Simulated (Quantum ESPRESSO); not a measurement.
**TlCl (Pm-3m): from Born charge to LO-TO splitting**

How high does the longitudinal optical mode of TlCl (Pm-3m) lie, given the transverse one, the Born charge and ε∞?

Main program and level: Quantum ESPRESSO 7.5; DFT LDA, scalar-relativistic, plane waves, PseudoDojo norm-conserving pseudopotentials.

The database entry behind the starting cell differs from later determinations by our own check (0.1 to 0.3 % short, probably kX units), so it need not match the best structure at ambient conditions.

**1. Set-up**

The structure is cubic, space group Pm-3m (No. 221). The conventional cell has a = 3.693 Å, b = 3.693 Å, c = 3.693 Å, α = 90.00°, β = 90.00°, γ = 90.00°. Tl has 8 Cl at 3.20 Å nearest. Nearest to Cl lie 8 Tl at 3.20 Å. Farther neighbours and most contacts between anions are not listed.

This is the cell after its relaxation at this level of theory, not the database cell from which that began.

**2. What the response run gave**

A linear-response run on the relaxed cell, with the response to an electric field; only its zone-centre results are used. Cutoff 62 Ry, k mesh 6×6×6.

Output:

```text
[banners, grids, parts of the stress and lines that vanish by symmetry left out]
Program PHONON v.7.5
     Reading xml data from directory:

[...]
Exchange-correlation= PW
                           (   1   4   0   0   0   0   0)
[...]
kinetic-energy cut-off    =      62.0000  Ry
     charge density cut-off    =     248.0000  Ry
     convergence threshold     =      1.0E-18
[...]
Exchange-correlation= PW
                           (   1   4   0   0   0   0   0)
[...]
q = (   0.0000000   0.0000000   0.0000000 )
     49 Sym.Ops. (with q -> -q+G )
     G cutoff =  305.9549  (  22335 G-vectors)     FFT grid: ( 36, 36, 36)
     number of k points=    20
[...]
Mode symmetry, O_h (m-3m)  point group:
[...]
Dielectric constant
[...]
End of electric fields calculation
          Dielectric constant in cartesian axis
          (       6.673642240       0.000000000       0.000000000 )
          (       0.000000000       6.673642240       0.000000000 )
          (       0.000000000       0.000000000       6.673642240 )
          Effective charges (d Force / dE) in cartesian axis without acoustic sum rule applied (asr)
           atom    1  Tl    Mean Z*:        2.13005
      Ex  (        2.13005        0.00000        0.00000 )
      Ey  (        0.00000        2.13005        0.00000 )
      Ez  (        0.00000        0.00000        2.13005 )
           atom    2  Cl    Mean Z*:       -2.15598
      Ex  (       -2.15598        0.00000        0.00000 )
      Ey  (        0.00000       -2.15598        0.00000 )
      Ez  (        0.00000        0.00000       -2.15598 )
          Effective charges Sum: Mean:       -0.02594
[...]
Effective charges (d Force / dE) in cartesian axis with asr applied:
           atom    1  Tl    Mean Z*:        2.14301
[...]
atom    2  Cl    Mean Z*:       -2.14301
[...]
Representation #   1 modes #   1   2   3
[...]
End of self-consistent calculation
     Convergence has been achieved
     Representation #   2 modes #   4   5   6
[...]
End of self-consistent calculation
     Convergence has been achieved
[...]
Dielectric constant in cartesian axis
          (       6.673642240       0.000000000       0.000000000 )
          (       0.000000000       6.673642240       0.000000000 )
          (       0.000000000       0.000000000       6.673642240 )
          Effective charges (d Force / dE) in cartesian axis without acoustic sum rule applied (asr)
           atom    1  Tl    Mean Z*:        2.13005
      Ex  (        2.13005        0.00000        0.00000 )
      Ey  (        0.00000        2.13005        0.00000 )
      Ez  (        0.00000        0.00000        2.13005 )
           atom    2  Cl    Mean Z*:       -2.15598
      Ex  (       -2.15598        0.00000        0.00000 )
      Ey  (        0.00000       -2.15598        0.00000 )
      Ez  (        0.00000        0.00000       -2.15598 )
          Effective charges Sum: Mean:       -0.02594
[...]
Effective charges (d Force / dE) in cartesian axis with asr applied:
           atom    1  Tl    Mean Z*:        2.14301
[...]
atom    2  Cl    Mean Z*:       -2.14301
[...]
q = (    0.000000000   0.000000000   0.000000000 )
[...]
freq (    1) =      -0.022355 [THz] =      -0.745678 [cm-1]
     freq (    2) =      -0.022355 [THz] =      -0.745678 [cm-1]
     freq (    3) =      -0.022355 [THz] =      -0.745678 [cm-1]
     freq (    4) =       1.944021 [THz] =      64.845571 [cm-1]
     freq (    5) =       1.944021 [THz] =      64.845571 [cm-1]
     freq (    6) =       1.944021 [THz] =      64.845571 [cm-1]
[...]
Mode symmetry, O_h (m-3m)  point group:
     freq (   1-   3) =         -0.7  [cm-1]   --> T_1u G_15  G_4- I
     freq (   4-   6) =         64.8  [cm-1]   --> T_1u G_15  G_4- I

   JOB DONE.
```

```tsv
quantity	value
cell volume Ω (Å³)	50.368
mass of Tl (u)	204.380
mass of Cl (u)	35.450
Born charge of Tl, raw (e)	2.130
Born charge of Cl, raw (e)	-2.156
ε∞	6.674
ω(TO) after the sum rule (cm⁻¹)	64.9
```

**3. The calculation**

The charges must sum to zero over the cell; taking off their mean, -0.013 e, leaves Z* = 2.143 e on Tl. In the polar mode Tl moves against Cl, so the reduced mass is μ = 204.38 × 35.45 / 239.83 = 30.210 u.

A longitudinal wave builds up a field that adds to the restoring force: ω(LO)² = ω(TO)² + 4π Z*² / (μ Ω ε∞), in Hartree atomic units. With μ = 55069 electron masses and Ω = 339.90 bohr³ the second term is 4.6201e-07 Ha², or 22255 cm⁻² (1 Ha = 219474.6 cm⁻¹).

So ω(LO) = √(4207 + 22255) = 162.7 cm⁻¹, and by the Lyddane-Sachs-Teller relation ε₀ = ε∞ (ω(LO)/ω(TO))² = 41.98.

**4. Check against the program**

The analysis program adds the same non-analytic term to the full matrix, here for q along (1 0 0).

Output:

```text
[banner, memory and clock lines left out]
Program DYNMAT v.7.5

     Reading Dynamical Matrix from file g.dyn
     ...Force constants read
     ...epsilon and Z* read

     Polarizability (A^3 units)
     multiply by 0.345875 for Clausius-Mossotti correction
        22.740687    0.000000    0.000000
         0.000000   22.740687    0.000000
         0.000000    0.000000   22.740687

     IR activities are in (D/A)^2/amu units

# mode   [cm-1]    [THz]      IR
    1     -0.00   -0.0000    0.0000
    2     -0.00   -0.0000    0.0000
    3      0.00    0.0000    0.0000
    4     64.86    1.9445    3.5073
    5     64.86    1.9445    3.5073
    6    162.67    4.8767    3.5073
```

ε₀ comes from the program's run without a direction of q.

```tsv
quantity	by hand	program
ω(LO) (cm⁻¹)	162.7	162.7
ε₀	41.98	41.98
```

**5. Summary of results**

```yaml
to_mode: 64.86 cm⁻¹
lo_mode: 162.7 cm⁻¹
static_dielectric_constant: 41.98
```

The LO mode of TlCl (Pm-3m) lies at 163 cm⁻¹, 98 cm⁻¹ above the TO mode; the formula meets the program within 0.1 cm⁻¹, as it must for a cubic crystal with one polar mode. ω(LO)² − ω(TO)² goes with Z*²/ε∞: an error of 5 % in ε∞ would move the LO mode by 3.3 cm⁻¹, and semilocal functionals tend to overestimate ε∞. The raw charges miss their sum by 0.026 e, a sign that the k mesh is short for the field response, so ε∞ may be some per cent too high. These are harmonic values at zero temperature, at the volume of this functional, for the structure held cubic; stability elsewhere in the zone is no part of this calculation.

Wall times in the study that this comes from, which may hold more runs than are used here (LDA, TlCl, 2 atoms, k-mesh 6×6×6, cutoff 62 Ry), on shared hosts:

| program | run | hardware | runs | wall time |
| --- | --- | --- | --- | --- |
| Quantum ESPRESSO's pw.x | SCF | 4 MPI ranks of Intel Xeon at 2.70GHz | 1 | 4.1 s |
| Quantum ESPRESSO's ph.x | phonons by linear response | 4 MPI ranks of Intel Xeon at 2.70GHz | 1 | 54 s |
| Quantum ESPRESSO's dynmat.x | zone-centre modes, IR and Raman | 1 thread of Intel Xeon at 2.70GHz | 2 | 0.66 to 0.69 s each |

Each time is that of one step. Some steps read the files of earlier runs, which need not all be listed here.

[Host names and launcher messages were left out of these logs when they were recorded.]

[Logs are printed without paths, hosts, clocks, repeated set-up lines and the standing remarks that a program may print on its own settings, such as how far it seeks lower states.]

[Hosts, paths, dates, database ids (printed as entryN), source tags and the programs' standing remarks are cut or masked in the printed files.]
